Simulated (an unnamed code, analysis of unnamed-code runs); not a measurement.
# Can an added hole hop between O atoms in Na2MoO4 (Fd-3m)?, part 2 of 2

Question: does an added hole stay on the O atom where it is started in Na2MoO4 (Fd-3m), and if so, how high is the barrier for a hop to another O site nearby? Model: a cell of 56 host atoms.

unnamed code; plane-wave PAW DFT, PBEsol+U; relaxation of all atoms of a supercell at fixed charge in a uniform background.

So far. Step 2 (The cell without the carrier): The largest displacement from an ideal site is 0.012 Å. Step 3 (The hole on the first site): The largest changes of the moments are 0.78 μB on O30, 0.05 μB on O36 and 0.04 μB on O39. The largest part sits on the chosen site.

### Step 4. The hole on the second site

The same start is made on the second site, to get the end of the hop.

Contents of B.relax/input.yaml:

```yaml
crystal:
  lattice:
    - [9.08573038, 0.0, 0.0]
    - [0.0, 9.08573038, 0.0]
    - [0.0, 0.0, 9.08573038]
  atoms:
    - { symbol: Na, position: [0.124779, 0.125246, 0.124439] }
    - { symbol: Na, position: [0.125134, 0.624708, 0.624762] }
[... 17 atom lines left out ...]
    - { symbol: Mo, position: [0.512718, 0.512593, 0.512244] }
[... 9 atom lines left out ...]
    - { symbol: O, position: [0.387888, 0.612098, 0.611757] }
[... 5 atom lines left out ...]
    - { symbol: O, position: [0.61228, 0.612122, 0.387516] }
[... 2 atom lines left out ...]
    - { symbol: O, position: [0.612178, 0.387761, 0.611766] }
[... 9 atom lines left out ...]
    - { symbol: O, position: [0.38791, 0.387831, 0.387382], spin: 1.0 }
[... 6 atom lines left out ...]
    - { symbol: O, position: [0.862097, 0.637902, 0.637573] }
total_charge: 1
basis:
  ecutwfc: 420
  xc_grid: 2
hamiltonian:
  xc: pbesol
  hubbard: { sites: [{ species: O, l: p, u_eff: 6.0 }] }
kpoints:
  mp_grid: { grid: [1, 1, 1] }
magnetization:
  spin_polarized: true
  initial_magnetization: 1
  spin_locking: { lock_magnetization: hard }
scf:
  occupations: { method: fermi_dirac, width: 0.01 }
  max_iter: 120
  lower_state_search: "off"
output:
  forces: true
relax:
  f_tol: 0.015
  max_steps: 70
  escape_saddle: false
checkpoint:
  write: "../B.relax.run"
  compress: false
  write_wavefunctions: true
  write_every: 100000
```

Command:

```sh
> dft run input.yaml --threads 4 --pin off --max-ram 9420MiB --backend cpu --events-out ev --progress --plain --runs-dir out
```

Numbers of over 12 decimals in the logs are rounded to 6 here.

The log of the run:

```text
[...]
Crystal: 56 atoms, lattice volume = 750.032 Å³
Basis set: ecut = 420 eV, 14771 PW (Γ), exchange–correlation on 128×128×128 points (8 copies of the dense FFT grid, shifted against one another)
Bands: 280, of which v1, the nominal top of the filled ones, is band 224 counted from 1 (223 counted from 0)
Symmetry: 1 space group operations
[...]
k-points: 1
[...]
Starting moments: Σ|m| = 1 μB on 1 of 56 sites
[...]
SCF iter   1: F=—  HF=-80740.193986 eV  |F-HF|=—  |Δ(HF+E_count)|=         —  Δρ=6.55e-2 (↑6.55e-2 ↓6.55e-2)  dr2=2.26e2  dr2_m=8.61e-2  M=1.000 μB ∫|m|=1.159 μB  β_m=0.30  ethr=3.10e-3  ⟨swp⟩=6.0  Hψ=2035  notcnv=0
[...]
Occupation matrices written to <dir>
--- Relaxed structure (5 steps of the walk, 5 accepted, 0 SCFs on fresh bases) ---
  F+E_penalty+E_count = -80695.80381715 eV   max|allowed force component| = 1.415e-2 eV/Å
  atoms:
    - { symbol: Na, position: [0.122937, 0.123085, 0.122573] }
    - { symbol: Na, position: [0.119909, 0.628684, 0.628129] }
[...]
- { symbol: Na, position: [0.110169, 0.371169, 0.370333] }
[...]
- { symbol: Mo, position: [0.505422, 0.508791, 0.508951] }
    - { symbol: Mo, position: [0.252374, 0.253273, 0.743724] }
[...]
- { symbol: O, position: [0.394434, 0.617909, 0.617838] }
[...]
- { symbol: O, position: [0.612904, 0.615437, 0.394022] }
[...]
- { symbol: O, position: [0.613340, 0.394455, 0.615750] }
    [... 2 atoms left out ...]
    - { symbol: O, position: [0.141491, 0.632761, 0.366801] }
    [... 2 atoms left out ...]
    - { symbol: O, position: [0.141800, 0.367366, 0.631884] }
    [... 3 atoms left out ...]
    - { symbol: O, position: [0.381569, 0.385093, 0.385136] }
    [... 7 atoms left out ...]
[key lines of the parts left out:]
SCF converged after 16 iterations
Magnetization: 1.0000 μB (224.0000 up, 223.0000 down)
Free energy (F): -80695.803817 eV
Fermi energy:    3.770026 (↑ 4.513741, ↓ 3.767008) eV
```

The job ended after 75 s (4 threads of Arm Neoverse V1, shared host; peak memory 1.5 GiB; 4.8 min of CPU time).

Distances from O49 without and with the hole:

```csv
atom,without (Å),with (Å)
Mo20,1.76,1.95
Na5,2.39,2.47
Na13,2.39,2.52
Na9,2.40,2.53
```

The largest changes of the moments are 0.78 μB on O49, 0.05 μB on O36 and 0.04 μB on O39. The largest part sits on the chosen site.

### Step 5. Points on the line between the two structures

All atoms move on the straight line between the two relaxed structures, 3.07 amu^1/2 Å long in mass-weighted terms. Each point starts from the state of the point before, once from either end, so that both localised states can be followed; the midpoint is also started with the carrier shared.

Contents of A.x0500/input.yaml:

```yaml
crystal:
  lattice:
    - [9.08573038, 0.0, 0.0]
    - [0.0, 9.08573038, 0.0]
    - [0.0, 0.0, 9.08573038]
  atoms:
    - { symbol: Na, position: [0.12412, 0.123788, 0.123235] }
    - { symbol: Na, position: [0.115028, 0.628732, 0.628038] }
[... 17 atom lines left out ...]
    - { symbol: Mo, position: [0.505426, 0.499478, 0.499646] }
[... 9 atom lines left out ...]
    - { symbol: O, position: [0.388001, 0.615946, 0.615934], spin: 1.0 }
[... 5 atom lines left out ...]
    - { symbol: O, position: [0.612903, 0.610269, 0.388857] }
[... 2 atom lines left out ...]
    - { symbol: O, position: [0.613347, 0.38891, 0.61021] }
[... 5 atom lines left out ...]
    - { symbol: O, position: [0.141804, 0.367302, 0.631815] }
[... 3 atom lines left out ...]
    - { symbol: O, position: [0.388006, 0.383186, 0.38318] }
[... 6 atom lines left out ...]
    - { symbol: O, position: [0.857722, 0.63576, 0.635241] }
total_charge: 1
basis:
  ecutwfc: 420
  xc_grid: 2
hamiltonian:
  xc: pbesol
  hubbard: { sites: [{ species: O, l: p, u_eff: 6.0 }] }
kpoints:
  mp_grid: { grid: [1, 1, 1] }
magnetization:
  spin_polarized: true
  initial_magnetization: 1
  spin_locking: { lock_magnetization: hard }
scf:
  occupations: { method: fermi_dirac, width: 0.01 }
  max_iter: 120
  lower_state_search: "off"
output:
  forces: true
  eigenvalues: true
  eigenstates: { localisation: true }
  write_density: true
  write_potential: true
  volumetric_format: npy
checkpoint:
  read: "../A.x0375.run"
  write: "../A.x0500.run"
  compress: false
  write_wavefunctions: true
  write_every: 100000
```

The log of the run:

```text
[...]
Warning: checkpoint.read: the run can stay near the saved state's solution: 56 site(s) moved relative to the saved geometry (max |Δs| = 2.215e-3 fractional); [...]
[...]
Crystal: 56 atoms, lattice volume = 750.032 Å³
Basis set: ecut = 420 eV, 14771 PW (Γ), exchange–correlation on 128×128×128 points (8 copies of the dense FFT grid, shifted against one another)
Bands: 280, of which v1, the nominal top of the filled ones, is band 224 counted from 1 (223 counted from 0)
Symmetry: 1 space group operations
[...]
k-points: 1
[...]
Starting moments: Σ|m| = 1 μB on 1 of 56 sites; this step starts from the density that it was given
[...]
SCF iter   1: F=—  HF=-80695.482053 eV  |F-HF|=—  |Δ(HF+E_count)|=         —  Δρ=2.32e-3 (↑9.51e-4 ↓2.32e-3)  dr2=3.45e-2  dr2_m=8.50e-3  M=1.000 μB ∫|m|=1.632 μB  β_m=0.30  ethr=7.88e-6  ⟨swp⟩=5.0  Hψ=3064  notcnv=0
[...]
spin=Collinear: Resta preconditioning applied to the charge; magnetization (m = ρ↑ − ρ↓) channel mixes plain (no charge-response kernel on spin).
SCF iter   2: F=—  HF=-80695.484653 eV  |F-HF|=—  |Δ(HF+E_count)|=   2.60e-3  Δρ=1.58e-3 (↑7.56e-4 ↓1.58e-3)  dr2=9.72e-3  dr2_m=5.48e-3  M=1.000 μB ∫|m|=1.639 μB  β_m=0.54  ethr=7.72e-6  ⟨swp⟩=3.0  Hψ=985  notcnv=0
[...]
SCF iter  21: F=-80695.540949 eV  HF=-80695.540949 eV  |F-HF|=2.42e-8  |Δ(HF+E_count)|=   6.48e-8  Δρ=1.56e-6 (↑1.11e-6 ↓1.56e-6)  dr2=3.90e-8  dr2_m=2.73e-9  M=1.000 μB ∫|m|=1.861 μB  ethr=7.82e-12  ⟨swp⟩=5.0  Hψ=2837  notcnv=0
SCF 1 converged in 21 iterations: F = -80695.540949 eV  dr2 = 3.90e-8
[...]
SCF converged after 21 iterations
[...]
Magnetization: 1.0000 μB (224.0000 up, 223.0000 down)
Absolute magnetization: 1.8625 μB (∫|ρ↑−ρ↓|, with the PAW one-centre terms)
[...]
Per-site moments (μB) at R_I (Å): [(3.506807322267099e-7, 0.987564), (0.0015675, 0.965085), (-8.136450371550128e-5, 0.972417), [... 53 left out ...]
Free energy (F): -80695.540949 eV
[...]
Internal energy: -80695.540949 eV  (E = F + TS)
E sigma→0 (E₀):  -80695.540949 eV
Fermi energy:    3.719561 (↑ 4.508025, ↓ 3.719561) eV
[...]
--- Forces (eV/Å), atoms counted from 1 ---
  atom   1  Na     0.00416267    -0.00860777    -0.00881041
  atom   2  Na    -0.12433991     0.02928955     0.03235794
  [... 2 atoms left out ...]
  atom   5  Na    -0.12437888    -0.03241338    -0.02907703
  [... 14 atoms left out ...]
  atom  20  Mo     0.73094450     0.01829316    -0.02157120
  atom  21  Mo     0.20628393    -0.03664832     0.03609340
  [... 8 atoms left out ...]
  atom  30  O     -0.12654224    -0.28778387    -0.28813746
  [... 5 atoms left out ...]
  atom  36  O     -0.04031977    -0.00185938     0.00180366
  [... 2 atoms left out ...]
  atom  39  O     -0.04023186    -0.00624304     0.00654685
  [... 2 atoms left out ...]
  atom  42  O     -0.04666090    -0.13470053     0.13469779
  [... 2 atoms left out ...]
  atom  45  O     -0.05026135     0.12446516    -0.12452532
  [... 3 atoms left out ...]
  atom  49  O     -0.12510541     0.28970564     0.28901214
  [... 7 atoms left out ...]
  max |Σ_I F_I| component: 3.41e-4 eV/Å
--- Band table (eV) ---
[...]
Occupation matrices written to <dir>
```

Elapsed: 37 s, on 4 threads; peak memory 1.5 GiB.

From eigenstates.tsv, first k-point; energies on the run's zero. The participation number counts the atoms that a state is spread over, of 56; bands count from 0.

```csv
spin,band,energy (eV),occupation,participation,largest share on,share
down,217,2.594,1.00,28.1,O38,0.05
down,218,2.595,1.00,23.1,O35,0.06
down,219,2.600,1.00,21.5,O46,0.08
down,220,2.602,1.00,18.2,O55,0.11
down,221,2.606,1.00,17.4,O33,0.09
down,222,2.771,1.00,13.1,O49,0.14
down,223,4.669,0.00,2.5,O30,0.45
down,224,6.560,0.00,2.7,Mo20,0.58
down,225,7.288,0.00,5.2,Mo20,0.39
down,226,7.526,0.00,16.5,Mo19,0.13
down,227,7.554,0.00,17.2,Mo17,0.13
up,218,2.588,1.00,26.9,O52,0.06
up,219,2.589,1.00,17.9,O29,0.11
up,220,2.592,1.00,22.9,O40,0.07
up,221,2.600,1.00,22.2,O46,0.08
up,222,2.602,1.00,18.1,O28,0.11
up,223,2.604,1.00,17.5,O33,0.09
up,224,6.400,0.00,2.4,Mo20,0.63
up,225,6.631,0.00,2.6,Mo20,0.59
up,226,7.518,0.00,16.6,Mo23,0.10
up,227,7.524,0.00,16.5,Mo19,0.13
up,228,7.637,0.00,8.0,Mo24,0.22
```

Under PBEsol+U (6 eV) at the zone centre alone, the highest filled state is spin down, spread over 13 of 56 atoms, and the lowest empty one, 1.90 eV above it, is spin down, spread over 2 of 56 atoms.

The largest moments in the atoms' spheres: O30 0.56, O49 0.56, Mo20 -0.13, O39 -0.03, O36 -0.03, O48 0.00 μB.

Spin density in the bc plane at fractional x = 0.387, through the centre, with atoms of Na and O within 0.45 Å of it.

Values in e/Å³, 13 rows by 16 columns, each cell a mean:
```
 0.00  0.00  0.00  0.00  0.00  0.00  0.00  0.00  0.00  0.00  0.00  0.00  0.00  0.00  0.00  0.00
 0.00  0.00  0.00  0.00  0.00  0.00  0.00  0.00  0.00  0.00  0.00  0.00  0.00  0.00  0.00  0.00
 0.00  0.00  0.00  0.00  0.00  0.00  0.00  0.00  0.00  0.00  0.00  0.00  0.00  0.00  0.00  0.00
 0.00  0.00  0.00  0.00  0.00  0.00  0.00  0.00  0.00  0.00  0.01  0.00  0.00  0.00  0.00  0.00
 0.00  0.00  0.00  0.00  0.00  0.00  0.00  0.00  0.00  0.22  0.30  0.02  0.00  0.00  0.00  0.00
 0.00  0.00  0.00  0.00  0.00  0.00 -0.01 -0.02 -0.02  0.18  0.11  0.00  0.00  0.00  0.00  0.00
 0.00  0.00  0.00  0.00  0.00  0.00  0.00 -0.04 -0.06 -0.02  0.00  0.00  0.00  0.00  0.00  0.00
 0.00  0.00  0.00  0.00  0.00  0.09  0.39  0.05 -0.02 -0.01  0.00  0.00  0.00  0.00  0.00  0.00
 0.00  0.00  0.00  0.00  0.01  0.12  0.19  0.01  0.00  0.00  0.00  0.00  0.00  0.00  0.00  0.00
 0.00  0.00  0.00  0.00  0.00  0.00  0.00  0.00  0.00  0.00  0.00  0.00  0.00  0.00  0.00  0.00
 0.00  0.00  0.00  0.00  0.00  0.00  0.00  0.00  0.00  0.00  0.00  0.00  0.00  0.00  0.00  0.00
 0.00  0.00  0.00  0.00  0.00  0.00  0.00  0.00  0.00  0.00  0.00  0.00  0.00  0.00  0.00  0.00
 0.00  0.00  0.00  0.00  0.00  0.00  0.00  0.00  0.00  0.00  0.00  0.00  0.00  0.00  0.00  0.00
```
Columns run along b (9.1 Å), rows up along c (9.1 Å). Atoms in or near the plane, at fractional coordinates: Na at (0.37, 0.11), Na at (0.89, 0.63), Na at (0.11, 0.37), Na at (0.63, 0.89), O at (0.37, 0.85), O at (0.85, 0.37), O at (0.11, 0.11), O at (0.62, 0.62), O at (0.38, 0.38), O at (0.89, 0.89), O at (0.15, 0.63), O at (0.63, 0.15).

Valence density in the bc plane at fractional x = 0.387, through the centre, with atoms of Na and O within 0.45 Å of it. It is the smooth field of the valence electrons, not physical close to the nuclei.

Ten steps, logarithmic in the rise over the least value, from '0' (0 e/Å³) to '9' (16 e/Å³), each cell a mean:
```
2111000011100013310023443
2100000234320158851136764
2000001367631169961147874
1000001477641147851136763
0000001356531013310013431
0001111233210000000001110
0123322111000122210002320
0246642100000246531026862
1367752100001368741048983
0257642000001467741037872
0134421000012345531003420
0011100001122222210000000
0011000124432210000122210
0366300257642100000245531
1699611368752100001367741
1599610257742000001367641
0255300134421000011245421
0011000011100011221122210
0122100001000134432110000
1355310146410257752100000
2577521389831257752100000
3577631389830146642000001
3466420156510023320000011
2332200011100001100001222
```
Columns run along b (9.1 Å), rows up along c (9.1 Å). Atoms in or near the plane, at fractional coordinates: Na at (0.37, 0.11), Na at (0.89, 0.63), Na at (0.11, 0.37), Na at (0.63, 0.89), O at (0.37, 0.85), O at (0.85, 0.37), O at (0.11, 0.11), O at (0.62, 0.62), O at (0.38, 0.38), O at (0.89, 0.89), O at (0.15, 0.63), O at (0.63, 0.15).

Electrostatic potential energy in the bc plane at fractional x = 0.387, through the centre, with atoms of Na and O within 0.45 Å of it. With pseudopotentials it is smooth inside the atoms' cores, unlike the true potential.

Ten even steps from '_' (-45 eV) to '@' (11 eV), each cell a mean:
```
####%%@@@@@@@@@@@@@@@@@@@@@@%%####%%@@@@@@%%######
%%%%@@@@@@@@@@@@%%##%%@@@@%%**....++@@@@%%==..--##
@@@@@@@@@@@@@@%%==::==%%@@%%==____--%%@@##::__::##
@@@@@@@@@@@@@@##::__--%%@@@@**::::**@@@@%%==::==@@
@@@@@@@@@@@@%%%%++==**@@@@@@%%####%%@@@@@@@@%%@@@@
@@@@@@@@@@%%%%%%%%@@@@@@@@@@@@@@@@@@@@@@@@@@@@@@@@
@@@@@@%%%%%%%%%%@@@@@@@@@@@@@@@@@@@@@@@@@@%%##%%@@
@@@@##--==##@@@@@@@@@@@@@@@@##==**@@@@@@%%==::==%%
@@@@++....++@@@@@@@@@@@@@@%%--__..##@@@@**..__..##
@@@@**::--##@@@@@@@@@@%%%%##::__::##@@@@##::__--%%
@@@@@@%%%%@@@@@@@@@@%%%%####**==**@@@@@@@@######@@
@@@@@@@@@@@@@@@@@@@@%%######%%%%@@@@@@@@@@@@@@@@@@
@@@@%%%%@@@@@@@@@@%%########%%@@@@@@@@@@@@@@@@@@@@
@@##====##@@@@@@**::::**%%%%%%@@@@@@@@@@##++**@@@@
%%==____--%%@@@@--____++@@@@@@@@@@@@@@%%--..::##@@
%%++____==%%@@@@++::::##@@@@@@@@@@@@@@%%--..--%%@@
@@%%**++##@@@@@@@@##%%@@@@@@@@@@@@@@%%%%##**##@@@@
@@@@@@@@@@@@@@@@@@@@@@@@@@@@@@@@@@%%%%%%%%@@@@@@@@
@@@@@@@@@@@@@@@@@@%%@@@@@@@@@@####%%%%%%@@@@@@@@@@
@@%%****%%@@@@%%**++**%%@@@@**::::++@@@@@@@@@@@@@@
@@++....++@@@@##::__..##@@@@++....++@@@@@@@@@@@@@@
%%==____==@@@@##..__..##@@@@%%====%%@@@@@@@@@@@@%%
####====%%@@@@%%**==**%%@@@@@@@@@@@@@@@@@@@@@@%%##
**##%%@@@@@@@@@@@@%%@@@@@@@@@@@@@@@@@@@@@@@@@@%%##
```
Columns run along b (9.1 Å; values clipped at the 3rd and 97th percentile), rows up along c (9.1 Å). Atoms in or near the plane, at fractional coordinates: Na at (0.37, 0.11), Na at (0.89, 0.63), Na at (0.11, 0.37), Na at (0.63, 0.89), O at (0.37, 0.85), O at (0.85, 0.37), O at (0.11, 0.11), O at (0.62, 0.62), O at (0.38, 0.38), O at (0.89, 0.89), O at (0.15, 0.63), O at (0.63, 0.15).

Free energies from the first end:

```csv
started from,fraction,energy (eV),moment change on O30 (μB),on O49 (μB)
first site,0,0.000,0.78,-0.01
first site,0.125,0.028,0.77,-0.01
first site,0.25,0.111,0.75,-0.01
first site,0.375,0.214,0.70,0.30
first site,0.5,0.263,0.56,0.56
first site,0.625,0.214,0.30,0.70
second site,0.875,0.028,-0.01,0.77
second site,0.75,0.111,-0.01,0.75
second site,0.625,0.214,0.30,0.70
second site,0.5,0.263,0.56,0.56
second site,0.375,0.214,0.70,0.30
shared,0.5,0.263,0.56,0.56
second site,1,0.000,-0.01,0.78
```

### Step 6. What came out

```yaml
barrier_forward: 0.26 eV
barrier_backward: 0.26 eV
distance_of_the_two_sites_without_the_carrier: 2.88 Å
carrier_at_the_midpoint: shared
```

What this shows: On this line the hole must cross 0.26 eV to hop 2.88 Å; both ends have the same energy within 0.005 eV. At the midpoint the lowest state found shares the carrier between both sites, and no finished start kept it on one. That fits an adiabatic hop but does not prove it, since self-interaction left by this U favours sharing too. With an assumed attempt frequency of 1e13 per second the rate at 300 K would be 4e+08 per second for this barrier, if every crossing succeeded. A straight line need not be the lowest path, so the true barrier at this U can be lower, or higher if the ends can still break their symmetry. No run compares the localised hole with one spread in the band, so its binding is unknown and the barrier may exceed it. The program's search for lower electronic states was switched off in all runs, so that each state is followed; none is shown to be the lowest at its structure. No image-charge correction is applied; it nearly cancels along the line while the charge stays localised. Limits: sampling at the zone centre alone can move energies of charged and open-shell states by tenths of an eV or more in cells of this size; gap and trapping depend on the U chosen (O p 6.0 eV).

[Logs are printed without paths, hosts, clocks, repeated set-up lines and the standing remarks that a program may print on its own settings, such as how far it seeks lower states.]

[Hosts, paths, dates, database ids (printed as entryN), source tags and the programs' standing remarks are cut or masked in the printed files.]
